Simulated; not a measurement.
**Mg_V (0) in a 56-atom cell of LiMgVO4 (Cmcm)**

Wanted: the geometry of Mg_V at charge 0 in LiMgVO4 (Cmcm), and the states that it brings. We take a cell of 56 host atoms with 1 V taken out and 1 Mg put in.

Main program and level: unnamed code; plane-wave PAW DFT, PBEsol and r2SCAN; relaxation and single points of a defect supercell.

## (1) The starting structure

The cell holds 56 atoms: 8 Li, 9 Mg, 7 V and 32 O. Cell: a = 10.594 Å, b = 8.385 Å, c = 10.248 Å, α = 68.5°, β = 47.4°, γ = 64.1°. It derives from LiMgVO4 (space group Cmcm). Nearest the centre at fractional (0.698, 0.552, 0.448): Mg23 at 0.00 Å, O39 at 1.68 Å, O44 at 1.68 Å, O52 at 1.75 Å, O31 at 1.75 Å, Li7 at 2.64 Å, Li2 at 3.12 Å, Li3 at 3.12 Å.

Known beforehand: the electronic dielectric constant, (3.63, 3.69, 3.60), and the static one, (12.15, 8.58, 7.38), from a response run on this crystal (DFPT, PBEsol) at that run's own cell.

The cell's shortest repeat is 8.4 Å.

The total moment is held at 1 μB.

## (2) Relaxing the atoms, PBEsol

Each atom starts 0.05 Å or so off its site in a random direction: a symmetric start keeps its symmetry, and would miss off-centre moves and Jahn–Teller distortions. Forces are taken at one point at (¼, ¼, ¼). The electron count is odd, so at least one spin is unpaired; this run locks the moment at 1 μB.

Contents of q0_M1.relax/input.yaml:

```yaml
crystal:
  lattice:
    - [0.0, 8.5717248, 6.22503206]
    - [5.61714234, 0.0, 6.22503206]
    - [5.61714234, 8.5717248, 0.0]
  atoms:
    - { symbol: Li, position: [0.4561773, 0.2938227, 0.2061773] }
    - { symbol: Li, position: [0.4561773, 0.2938227, 0.7061773] }
    - { symbol: Li, position: [0.9561773, 0.7938227, 0.2061773] }
    - { symbol: Li, position: [0.9561773, 0.7938227, 0.7061773] }
    - { symbol: Li, position: [0.0438227, 0.2061773, 0.2938227] }
    - { symbol: Li, position: [0.0438227, 0.2061773, 0.7938227] }
    - { symbol: Li, position: [0.5438227, 0.7061773, 0.2938227] }
    - { symbol: Li, position: [0.5438227, 0.7061773, 0.7938227] }
    - { symbol: Mg, position: [0.0, 0.5, 0.0] }
    - { symbol: Mg, position: [0.0, 0.5, 0.5] }
    - { symbol: Mg, position: [0.5, 0.0, 0.0] }
    - { symbol: Mg, position: [0.5, 0.0, 0.5] }
    - { symbol: Mg, position: [0.25, 0.75, 0.25] }
    - { symbol: Mg, position: [0.25, 0.75, 0.75] }
    - { symbol: Mg, position: [0.75, 0.25, 0.25] }
    - { symbol: Mg, position: [0.75, 0.25, 0.75] }
    - { symbol: V, position: [0.30234376, 0.44765624, 0.05234376] }
    - { symbol: V, position: [0.30234376, 0.44765624, 0.55234376] }
    - { symbol: V, position: [0.80234376, 0.94765624, 0.05234376] }
    - { symbol: V, position: [0.80234376, 0.94765624, 0.55234376] }
    - { symbol: V, position: [0.19765624, 0.05234376, 0.44765624] }
    - { symbol: V, position: [0.19765624, 0.05234376, 0.94765624] }
    - { symbol: V, position: [0.69765624, 0.55234376, 0.44765624] }
    - { symbol: V, position: [0.69765624, 0.55234376, 0.94765624] }
    - { symbol: O, position: [0.35567399, 0.61446977, 0.38553023] }
    - { symbol: O, position: [0.35567399, 0.61446977, 0.88553023] }
    - { symbol: O, position: [0.85567399, 0.11446977, 0.38553023] }
    - { symbol: O, position: [0.85567399, 0.11446977, 0.88553023] }
    - { symbol: O, position: [0.25754378, 0.99245622, 0.26235582] }
    - { symbol: O, position: [0.25754378, 0.99245622, 0.76235582] }
    - { symbol: O, position: [0.75754378, 0.49245622, 0.26235582] }
    - { symbol: O, position: [0.75754378, 0.49245622, 0.76235582] }
    - { symbol: O, position: [0.24245622, 0.50754378, 0.23764418] }
    - { symbol: O, position: [0.24245622, 0.50754378, 0.73764418] }
    - { symbol: O, position: [0.74245622, 0.00754378, 0.23764418] }
    - { symbol: O, position: [0.74245622, 0.00754378, 0.73764418] }
    - { symbol: O, position: [0.36446977, 0.10567399, 0.39432601] }
    - { symbol: O, position: [0.36446977, 0.10567399, 0.89432601] }
    - { symbol: O, position: [0.86446977, 0.60567399, 0.39432601] }
    - { symbol: O, position: [0.86446977, 0.60567399, 0.89432601] }
    - { symbol: O, position: [0.14432601, 0.88553023, 0.11446977] }
    - { symbol: O, position: [0.14432601, 0.88553023, 0.61446977] }
    - { symbol: O, position: [0.64432601, 0.38553023, 0.11446977] }
    - { symbol: O, position: [0.64432601, 0.38553023, 0.61446977] }
    - { symbol: O, position: [0.48764418, 0.26235582, 0.49245622] }
    - { symbol: O, position: [0.48764418, 0.26235582, 0.99245622] }
    - { symbol: O, position: [0.98764418, 0.76235582, 0.49245622] }
    - { symbol: O, position: [0.98764418, 0.76235582, 0.99245622] }
    - { symbol: O, position: [0.01235582, 0.23764418, 0.00754378] }
    - { symbol: O, position: [0.01235582, 0.23764418, 0.50754378] }
    - { symbol: O, position: [0.51235582, 0.73764418, 0.00754378] }
    - { symbol: O, position: [0.51235582, 0.73764418, 0.50754378] }
    - { symbol: O, position: [0.13553023, 0.39432601, 0.10567399] }
    - { symbol: O, position: [0.13553023, 0.39432601, 0.60567399] }
    - { symbol: O, position: [0.63553023, 0.89432601, 0.10567399] }
    - { symbol: O, position: [0.63553023, 0.89432601, 0.60567399] }
  supercell: [1, 1, 1]
  defects: [{ substitution: { at: 22, symbol: Mg } }]
basis:
  ecutwfc: 420
  xc_grid: 2
hamiltonian:
  xc: pbesol
kpoints:
  mp_grid: { grid: [1, 1, 1], shift: [0.25, 0.25, 0.25] }
magnetization:
  spin_polarized: true
  initial_magnetization: 1
  spin_locking: { lock_magnetization: hard }
scf:
  occupations: { method: fixed }
  max_iter: 60
output:
  forces: true
  charged_corrections: { epsilon: [3.63, 3.69, 3.6], static_epsilon: [12.15, 8.58, 7.38] }
relax:
  f_tol: 0.02
  max_steps: 80
  random_displacement: { amplitude: 0.05, seed: 8364 }
checkpoint:
  write: "../q0_M1.relax.run"
  compress: false
  write_wavefunctions: true
  write_every: 100000
```

The run is started by

```bash
> dft run input.yaml --threads 4 --pin off --max-ram 7536MiB --backend cpu --events-out ev --progress --plain --runs-dir out
```

Numbers of over 12 decimals in the logs are rounded to 6 here.

Output:

```text
[... repeated set-up lines and file paths are left out, and long positions are rounded to six places ...]
Engine: dft, aarch64-unknown-linux-gnu
Pseudopotentials: kind: paw
Pseudopotential: Li, paw, valence charge 3, recommended cutoff 420 eV (normal), Li.paw
Pseudopotential: Mg, paw, valence charge 10, recommended cutoff 420 eV (normal), Mg.paw
Pseudopotential: V, paw, valence charge 13, recommended cutoff 420 eV (normal), V.paw
Pseudopotential: O, paw, valence charge 6, recommended cutoff 420 eV (normal), O.paw
Functional definition: PBEsol
  exchange = pbesol_x
  correlation = pbesol_c
Crystal: 56 atoms, lattice volume = 599.453 Å³
Basis set: ecut = 420 eV, 11639 PW (Γ), exchange–correlation on 144×120×144 points (8 copies of the dense FFT grid, shifted against one another)
Bands: 255, of which v1, the nominal top of the filled ones, is band 199 counted from 1 (198 counted from 0)
Symmetry: 1 space group operations
k-points: 1
Non-local potential: Li, projectors of the file, l = 0: 3, l = 1: 2, l = 2: 1
Non-local potential: Mg, projectors of the file, l = 0: 3, l = 1: 2, l = 2: 1
Non-local potential: V, projectors of the file, l = 0: 3, l = 1: 2, l = 2: 3, l = 3: 1
Non-local potential: O, projectors of the file, l = 0: 2, l = 1: 2, l = 2: 1
PAW form: soft (Blöchl's): semilocal exchange-correlation on the pseudo side does not see the compensation charge
PAW frozen core: Mg, regenerated for the run's functional, and the local potential with it (the file was generated under x = pbe(κ = 0.804, μ = 0.219515), c = pbe(β = 0.066725))
PAW frozen core: V, regenerated for the run's functional, and the local potential with it (the file was generated under x = pbe(κ = 0.804, μ = 0.219515), c = pbe(β = 0.066725))
PAW frozen core: O, regenerated for the run's functional, and the local potential with it (the file was generated under x = pbe(κ = 0.804, μ = 0.219515), c = pbe(β = 0.066725))
PAW one-centre angular grid: Li, 110 points (default); XC on 64 Gauss nodes
PAW one-centre angular grid: Mg, 110 points (default); XC on 64 Gauss nodes
PAW one-centre angular grid: V, 590 points (default); XC on 64 Gauss nodes
PAW one-centre angular grid: O, 110 points (default); XC on 64 Gauss nodes
Initial density: superposition of atomic densities (chi_scale 0.1, normalization cell, long waves kept (reshape's long-wave potential 0.06 eV rms))
Starting moments: Σ|m| = 1 μB on 56 of 56 sites
Initial wavefunctions: pseudopotential atomic-orbital guess
Functional: x = pbesol(κ = 0.804, μ = 0.123457), c = pbesol(β = 0.046)
SCF iter   1: F=—  HF=-57035.326586 eV  |F-HF|=—  |Δ(HF+E_count)|=         —  Δρ=4.89e-2 (↑4.57e-2 ↓4.89e-2)  dr2=5.54e1  dr2_m=4.23e-1  M=1.000 μB ∫|m|=1.044 μB  β_m=0.30  ethr=3.10e-3  ⟨swp⟩=4.0  Hψ=1300  notcnv=0  defer=102
preconditioner: auto → Resta (q_TF=auto, 2.547 Å⁻¹)  ε∞=5.4  [insulator: Δε(μ)=0.148 eV  Ē_g=11.533 eV  n_scr=174 (ndim 8)  ℏωp=24.1 eV  f_vac=0.000  ε∞_Penn≈5.4]
spin=Collinear: Resta preconditioning applied to the charge; magnetization (m = ρ↑ − ρ↓) channel mixes plain (no charge-response kernel on spin).
SCF iter   2: F=—  HF=-57029.749371 eV  |F-HF|=—  |Δ(HF+E_count)|=    5.58e0  Δρ=3.53e-2 (↑3.22e-2 ↓3.53e-2)  dr2=2.50e1  dr2_m=2.07e-1  M=1.000 μB ∫|m|=1.099 μB  β_m=0.31  ethr=3.10e-3  ⟨swp⟩=3.0  Hψ=948  notcnv=0  defer=108
SCF iter   3: F=—  HF=-57028.203004 eV  |F-HF|=—  |Δ(HF+E_count)|=    1.55e0  Δρ=2.89e-2 (↑2.73e-2 ↓2.89e-2)  dr2=1.84e1  dr2_m=2.94e-1  M=1.000 μB ∫|m|=1.071 μB  β_m=0.34  ethr=3.10e-3  ⟨swp⟩=2.0  Hψ=613  notcnv=0  defer=105
SCF iter   4: F=—  HF=-57027.089353 eV  |F-HF|=—  |Δ(HF+E_count)|=    1.11e0  Δρ=2.10e-2 (↑2.05e-2 ↓2.10e-2)  dr2=1.22e1  dr2_m=9.41e-2  M=1.000 μB ∫|m|=1.351 μB  β_m=0.30  ethr=3.10e-3  ⟨swp⟩=2.0  Hψ=618  notcnv=0  defer=105
SCF iter   5: F=—  HF=-57026.113929 eV  |F-HF|=—  |Δ(HF+E_count)|=   9.75e-1  Δρ=1.22e-2 (↑1.15e-2 ↓1.22e-2)  dr2=2.64e0  dr2_m=6.19e-2  M=1.000 μB ∫|m|=1.367 μB  β_m=0.29  ethr=3.06e-3  ⟨swp⟩=2.0  Hψ=490  notcnv=0  defer=108
SCF iter   6: F=—  HF=-57026.166186 eV  |F-HF|=—  |Δ(HF+E_count)|=   5.23e-2  Δρ=1.53e-2 (↑1.25e-2 ↓1.53e-2)  dr2=4.90e0  dr2_m=6.42e-2  M=1.000 μB ∫|m|=1.423 μB  β_m=0.27  ethr=6.65e-4  ⟨swp⟩=2.0  Hψ=608  notcnv=0  defer=105
SCF iter   7: F=—  HF=-57026.024061 eV  |F-HF|=—  |Δ(HF+E_count)|=   1.42e-1  Δρ=7.45e-3 (↑7.45e-3 ↓5.02e-3)  dr2=8.73e-1  dr2_m=6.76e-2  M=1.000 μB ∫|m|=1.628 μB  β_m=0.33  ethr=6.65e-4  ⟨swp⟩=2.0  Hψ=474  notcnv=0  defer=101
SCF iter   8: F=—  HF=-57026.103510 eV  |F-HF|=—  |Δ(HF+E_count)|=   7.94e-2  Δρ=1.33e-2 (↑5.49e-3 ↓1.33e-2)  dr2=6.18e-1  dr2_m=4.09e-1  M=1.000 μB ∫|m|=2.423 μB  β_m=0.67  ethr=2.20e-4  ⟨swp⟩=2.0  Hψ=483  notcnv=0  defer=109
SCF iter   9: F=—  HF=-57026.290743 eV  |F-HF|=—  |Δ(HF+E_count)|=   1.87e-1  Δρ=9.83e-3 (↑4.91e-3 ↓9.83e-3)  dr2=3.14e-1  dr2_m=2.45e-1  M=1.000 μB ∫|m|=2.706 μB  β_m=0.29  ethr=1.56e-4  ⟨swp⟩=2.0  Hψ=670  notcnv=0  defer=109
SCF iter  10: F=—  HF=-57026.353658 eV  |F-HF|=—  |Δ(HF+E_count)|=   6.29e-2  Δρ=7.27e-3 (↑4.26e-3 ↓7.27e-3)  dr2=2.12e-1  dr2_m=1.49e-1  M=1.000 μB ∫|m|=2.792 μB  β_m=0.51  ethr=7.90e-5  ⟨swp⟩=2.5  Hψ=610  notcnv=0  defer=109
SCF iter  11: F=—  HF=-57026.452246 eV  |F-HF|=—  |Δ(HF+E_count)|=   9.86e-2  Δρ=4.15e-3 (↑1.97e-3 ↓4.15e-3)  dr2=2.27e-1  dr2_m=1.38e-2  M=1.000 μB ∫|m|=2.975 μB  β_m=0.55  ethr=5.33e-5  ⟨swp⟩=2.5  Hψ=637  notcnv=0  defer=109
SCF iter  12: F=—  HF=-57026.441769 eV  |F-HF|=—  |Δ(HF+E_count)|=   1.05e-2  Δρ=3.49e-3 (↑1.46e-3 ↓3.49e-3)  dr2=1.56e-1  dr2_m=9.36e-3  M=1.000 μB ∫|m|=2.991 μB  β_m=0.60  ethr=5.33e-5  ⟨swp⟩=2.5  Hψ=572  notcnv=0  defer=109
SCF iter  13: F=—  HF=-57026.434592 eV  |F-HF|=—  |Δ(HF+E_count)|=   7.18e-3  Δρ=1.88e-3 (↑1.28e-3 ↓1.88e-3)  dr2=6.09e-2  dr2_m=3.05e-3  M=1.000 μB ∫|m|=2.964 μB  β_m=0.56  ethr=3.93e-5  ⟨swp⟩=3.0  Hψ=631  notcnv=0  defer=109
SCF iter  14: F=—  HF=-57026.429464 eV  |F-HF|=—  |Δ(HF+E_count)|=   5.13e-3  Δρ=2.32e-3 (↑1.09e-3 ↓2.32e-3)  dr2=1.62e-2  dr2_m=1.08e-2  M=1.000 μB ∫|m|=2.949 μB  β_m=0.51  ethr=1.53e-5  ⟨swp⟩=2.0  Hψ=600  notcnv=0  defer=109
SCF iter  15: F=—  HF=-57026.433897 eV  |F-HF|=—  |Δ(HF+E_count)|=   4.43e-3  Δρ=3.27e-3 (↑5.49e-4 ↓3.27e-3)  dr2=5.85e-2  dr2_m=1.65e-2  M=1.000 μB ∫|m|=2.973 μB  β_m=0.67  ethr=4.08e-6  ⟨swp⟩=2.5  Hψ=697  notcnv=0  defer=109  recentre
SCF iter  16: F=—  HF=-57026.433349 eV  |F-HF|=—  |Δ(HF+E_count)|=   5.48e-4  Δρ=1.37e-3 (↑4.35e-4 ↓1.37e-3)  dr2=7.82e-3  dr2_m=3.34e-3  M=1.000 μB ∫|m|=2.976 μB  β_m=0.84  ethr=4.08e-6  ⟨swp⟩=2.0  Hψ=609  notcnv=0  defer=109
[...]
relax step   5: F+E_penalty+E_count = -57029.47353021 eV  Δ(F+E_penalty+E_count) = -5.115e-2 eV  max|allowed force component| = 3.723e-2 eV/Å  Δτ_max = 0.0524 Å  (15 SCF iters, accepted)
relax step   6: F+E_penalty+E_count = -57029.47593147 eV  Δ(F+E_penalty+E_count) = -2.401e-3 eV  max|allowed force component| = 2.055e-2 eV/Å  Δτ_max = 0.0185 Å  (11 SCF iters, accepted)
relax step   7: F+E_penalty+E_count = -57029.47590053 eV  Δ(F+E_penalty+E_count) = +3.095e-5 eV  max|allowed force component| = 3.936e-2 eV/Å  Δτ_max = 0.0196 Å  (12 SCF iters, rejected (line search))
relax step   8: F+E_penalty+E_count = -57029.47648482 eV  Δ(F+E_penalty+E_count) = -5.533e-4 eV  max|allowed force component| = 2.020e-2 eV/Å  Δτ_max = 0.0094 Å  (11 SCF iters, accepted)
relax step   9: F+E_penalty+E_count = -57029.47592696 eV  Δ(F+E_penalty+E_count) = +5.579e-4 eV  max|allowed force component| = 7.096e-2 eV/Å  Δτ_max = 0.0124 Å  (13 SCF iters, rejected (line search))
SCF iter   1: F=—  HF=-57029.475796 eV  |F-HF|=—  |Δ(HF+E_count)|=         —  Δρ=2.61e-3 (↑7.13e-4 ↓2.61e-3)  dr2=5.50e-2  dr2_m=1.02e-2  M=1.000 μB ∫|m|=3.094 μB  β_m=0.30  ethr=2.61e-4  ⟨swp⟩=4.0  Hψ=655  notcnv=0  defer=100
SCF iter   2: F=—  HF=-57029.488246 eV  |F-HF|=—  |Δ(HF+E_count)|=   1.25e-2  Δρ=7.58e-3 (↑7.19e-4 ↓7.58e-3)  dr2=4.85e-1  dr2_m=7.24e-2  M=1.000 μB ∫|m|=3.099 μB  β_m=0.30  ethr=1.38e-5  ⟨swp⟩=2.0  Hψ=730  notcnv=0  defer=100
SCF iter   3: F=—  HF=-57029.475366 eV  |F-HF|=—  |Δ(HF+E_count)|=   1.29e-2  Δρ=5.10e-4 (↑4.72e-4 ↓5.10e-4)  dr2=1.44e-3  dr2_m=8.13e-4  M=1.000 μB ∫|m|=3.094 μB  β_m=0.46  ethr=1.38e-5  ⟨swp⟩=2.0  Hψ=608  notcnv=0  defer=100
SCF iter   4: F=—  HF=-57029.475866 eV  |F-HF|=—  |Δ(HF+E_count)|=   5.00e-4  Δρ=3.03e-4 (↑1.41e-4 ↓3.03e-4)  dr2=8.69e-4  dr2_m=1.51e-4  M=1.000 μB ∫|m|=3.094 μB  β_m=0.45  ethr=3.63e-7  ⟨swp⟩=2.0  Hψ=633  notcnv=0  defer=100
SCF iter   5: F=—  HF=-57029.475874 eV  |F-HF|=—  |Δ(HF+E_count)|=   7.68e-6  Δρ=7.41e-5 (↑5.15e-5 ↓7.41e-5)  dr2=7.85e-5  dr2_m=4.66e-6  M=1.000 μB ∫|m|=3.094 μB  β_m=0.38  ethr=2.19e-7  ⟨swp⟩=2.0  Hψ=598  notcnv=0  defer=100
SCF iter   6: F=—  HF=-57029.476610 eV  |F-HF|=—  |Δ(HF+E_count)|=   7.36e-4  Δρ=7.03e-5 (↑1.88e-5 ↓7.03e-5)  dr2=3.21e-5  dr2_m=6.90e-6  M=1.000 μB ∫|m|=3.094 μB  β_m=0.52  ethr=1.98e-8  ⟨swp⟩=2.0  Hψ=597  notcnv=0  defer=100
SCF iter   7: F=—  HF=-57029.476610 eV  |F-HF|=—  |Δ(HF+E_count)|=   3.19e-7  Δρ=4.43e-5 (↑8.82e-6 ↓4.43e-5)  dr2=1.58e-5  dr2_m=2.71e-6  M=1.000 μB ∫|m|=3.094 μB  β_m=0.52  ethr=8.08e-9  ⟨swp⟩=1.5  Hψ=411  notcnv=0  defer=100
SCF iter   8: F=—  HF=-57029.476610 eV  |F-HF|=—  |Δ(HF+E_count)|=   3.25e-7  Δρ=7.10e-6 (↑3.17e-6 ↓7.10e-6)  dr2=5.35e-7  dr2_m=7.22e-8  M=1.000 μB ∫|m|=3.094 μB  β_m=0.56  ethr=3.98e-9  ⟨swp⟩=1.0  Hψ=410  notcnv=0  defer=100
SCF iter   9: F=—  HF=-57029.476610 eV  |F-HF|=—  |Δ(HF+E_count)|=   3.34e-8  Δρ=4.25e-6 (↑2.39e-6 ↓4.25e-6)  dr2=2.01e-7  dr2_m=1.81e-8  M=1.000 μB ∫|m|=3.094 μB  β_m=0.53  ethr=1.35e-10  ⟨swp⟩=2.0  Hψ=602  notcnv=0  defer=100
SCF iter  10: F=—  HF=-57029.476610 eV  |F-HF|=—  |Δ(HF+E_count)|=   8.55e-9  Δρ=2.43e-6 (↑1.85e-6 ↓2.43e-6)  dr2=1.05e-7  dr2_m=4.26e-9  M=1.000 μB ∫|m|=3.094 μB  β_m=0.46  ethr=2.52e-11  ⟨swp⟩=3.0  Hψ=1215  notcnv=0
SCF iter  11: F=-57029.476610 eV  HF=-57029.476610 eV  |F-HF|=1.86e-8  |Δ(HF+E_count)|=   5.63e-9  Δρ=1.58e-6 (↑5.92e-7 ↓1.58e-6)  dr2=2.65e-8  dr2_m=2.82e-9  M=1.000 μB ∫|m|=3.094 μB  ethr=2.52e-11  ⟨swp⟩=3.0  Hψ=1113  notcnv=0
SCF 10 converged in 11 iterations: F = -57029.476610 eV  dr2 = 2.65e-8
relax step  10: F+E_penalty+E_count = -57029.47660995 eV  Δ(F+E_penalty+E_count) = -1.251e-4 eV  max|allowed force component| = 1.456e-2 eV/Å  Δτ_max = 0.0060 Å  (11 SCF iters, accepted)
NSCF: frozen V_eff on 1 k-points
the band table was solved once a step of the walk had ended and its energy, with any forces and stress, was formed, with the checks that follow a solve (2127 applications of the Hamiltonian). They found nothing against the state; [...]
SCF converged after 11 iterations
Stability checked in part: among states of this total moment the steps that led to this state did not find it unstable. No probe was made; neither looks for a lower state of another moment (fixed_total_moment; see scf.lower_state_search)
Magnetization: 1.0000 μB (199.0000 up, 198.0000 down)
Absolute magnetization: 3.1038 μB (∫|ρ↑−ρ↓|, with the PAW one-centre terms)
Spin contamination: 1.0030 ħ² per cell (⟨S²⟩ above its minimum at these occupations)
Per-site moments (μB) at R_I (Å): [(2.6908241570117663e-5, 0.787087), (-0.00145132, 0.760266), (0.00151559, 0.759528), [... 53 left out ...]
Free energy (F): -57029.476610 eV
Harris-Foulkes:  -57029.476610 eV  (|F-HF|=1.86e-8)
Internal energy: -57029.476610 eV  (E = F + TS)
E sigma→0 (E₀):  -57029.476610 eV
Fermi energy:    5.156979 (↑ 4.941183, ↓ 5.156979) eV
--- Per-component energies (eV) ---
  E_band       = -5921.606238
  E_kinetic    = 8828.585239
  E_local      = -36358.520458  (includes V_loc(G=0)·N_el)
  E_nonlocal   = 1801.547635
  E_hartree    = 13614.520904
  E_xc         = -3589.124449
  E_vxc        = -4601.098620  (∫ρ·V_xc dr)
  E_paw        = -15145.626347  (= ΣΔE_a)
  E_vpaw       = -2821.240160  (= ΣTr[D̂ρ^β])
  E_aug_tail   = 0.080515  (compensation charges beyond the density's cutoff)
  E_ewald      = -26183.646376
  E_core_change = 2.706727  (= ΣΔE_core)
  E_smearing   = -0.000000  (= −TS)
  E_closure    = 0.000000  (closes the sum)
  Σ components = -57029.476610   (vs F -57029.476610, Δ=0.00e0)
--- Forces (eV/Å), atoms counted from 1 ---
  atom   1  Li     0.00036912     0.00018394     0.00021099
  atom   2  Li    -0.00047385    -0.00045535     0.00034338
  atom   3  Li     0.00055155    -0.00560415     0.01455548
  [... 1 atom left out ...]
  atom   5  Li    -0.00149310     0.00056204    -0.00248687
  [... 1 atom left out ...]
  atom   7  Li     0.00447673     0.00004279    -0.00041804
  atom   8  Li     0.00025209     0.00070379    -0.00001092
  [... 14 atoms left out ...]
  atom  23  Mg     0.00103276     0.00203939    -0.00372575
  [... 7 atoms left out ...]
  atom  31  O     -0.00167542     0.00192076     0.00036796
  [... 7 atoms left out ...]
  atom  39  O     -0.00182143     0.00608542    -0.01113799
  [... 4 atoms left out ...]
  atom  44  O      0.00126247    -0.00198028     0.00194220
  [... 7 atoms left out ...]
  atom  52  O     -0.00082381    -0.00181058     0.00038194
  [... 4 atoms left out ...]
  max |Σ_I F_I| component: 5.82e-5 eV/Å
--- Band table (eV) ---
  k-point 0 ↑: bands = ["-66.8691", "-66.8661", "-66.7776", "-66.7759", [... 247 left out ...] "15.4460", "15.6291", "15.9078", "15.9729"]
  k-point 0 ↓: bands = ["-66.8691", "-66.8661", "-66.7776", "-66.7760", [... 247 left out ...] "15.4667", "15.6292", "15.9236", "15.9975"]
--- Relaxed structure (10 steps of the walk, 7 accepted, 0 SCFs on fresh bases) ---
  F+E_penalty+E_count = -57029.47660995 eV   max|allowed force component| = 1.456e-2 eV/Å
  atoms:
    - { symbol: Li, position: [0.456422, 0.293451, 0.206195] }
    - { symbol: Li, position: [0.447473, 0.289835, 0.708890] }
    - { symbol: Li, position: [0.959718, 0.802971, 0.196715] }
    [... 1 atom left out ...]
    - { symbol: Li, position: [0.043644, 0.205904, 0.292923] }
    [... 1 atom left out ...]
    - { symbol: Li, position: [0.538708, 0.710488, 0.297246] }
    - { symbol: Li, position: [0.541800, 0.708058, 0.794890] }
    [... 14 atoms left out ...]
    - { symbol: Mg, position: [0.700330, 0.549888, 0.451207] }
    [... 7 atoms left out ...]
    - { symbol: O, position: [0.761696, 0.487977, 0.248192] }
    [... 7 atoms left out ...]
    - { symbol: O, position: [0.892591, 0.620583, 0.379201] }
    [... 4 atoms left out ...]
    - { symbol: O, position: [0.629342, 0.357957, 0.642221] }
    [... 7 atoms left out ...]
    - { symbol: O, position: [0.497514, 0.752087, 0.511278] }
    [... 4 atoms left out ...]
```

Wall time 3.3 min (4 threads of Arm Neoverse V1, shared host); peak memory 2 GiB; 13 min of CPU time.

The steps of the relaxation:

| step | energy less that of the first step (eV) | largest force component (eV/Å) |
| --- | --- | --- |
| 1 | 0.0000 | 6.5096 |
| 2 | -1.9116 | 3.5755 |
| 3 | -2.9876 | 0.2682 |
| 4 | -2.9842 | 0.3793 |
| 5 | -3.0388 | 0.0372 |
| 6 | -3.0412 | 0.0205 |
| 7 | -3.0411 | 0.0394 |
| 8 | -3.0417 | 0.0202 |
| 9 | -3.0412 | 0.0710 |
| 10 | -3.0418 | 0.0146 |

Relaxation steps 4, 7, 9 were tried and not accepted.

The atoms that moved most (Å, from the sites as typed, ahead of the random displacement, the mean shift of all atoms taken out):

| atom | dx | dy | dz | length |
| --- | --- | --- | --- | --- |
| O39 | -0.003 | 0.114 | 0.270 | 0.293 |
| O44 | -0.001 | 0.112 | -0.263 | 0.286 |
| O52 | 0.100 | -0.093 | -0.001 | 0.136 |
| O31 | -0.107 | -0.083 | 0.000 | 0.135 |
| O27 | 0.114 | 0.011 | 0.010 | 0.115 |
| O53 | 0.112 | 0.015 | -0.012 | 0.113 |
| O56 | -0.111 | 0.015 | -0.008 | 0.112 |
| O26 | -0.110 | 0.015 | 0.012 | 0.112 |

The largest force component ends at 0.0146 eV/Å, within the tolerance of 0.02 eV/Å. The energy fell by 3.04 eV, counted from the randomly displaced start.

Neighbours of Mg23 at the end:

| atom | distance (Å) |
| --- | --- |
| O52 | 1.915 |
| O31 | 1.921 |
| O44 | 1.933 |
| O39 | 1.934 |
| Li7 | 2.705 |
| Li3 | 3.190 |
| Li2 | 3.193 |
| Li8 | 3.235 |
| Li5 | 3.237 |

(Part 1 of 2 ends here.)

[Logs are printed without paths, hosts, clocks, repeated set-up lines and the standing remarks that a program may print on its own settings, such as how far it seeks lower states.]

[Hosts, paths, dates, database ids (printed as entryN), source tags and the programs' standing remarks are cut or masked in the printed files.]

[A defect's name tells the site on which it was built; relaxed atoms can leave that site.]

[For some hosts the program warned that the k-mesh of the response run may be too coarse for force constants and the static dielectric constant; such warnings are not shown here.]
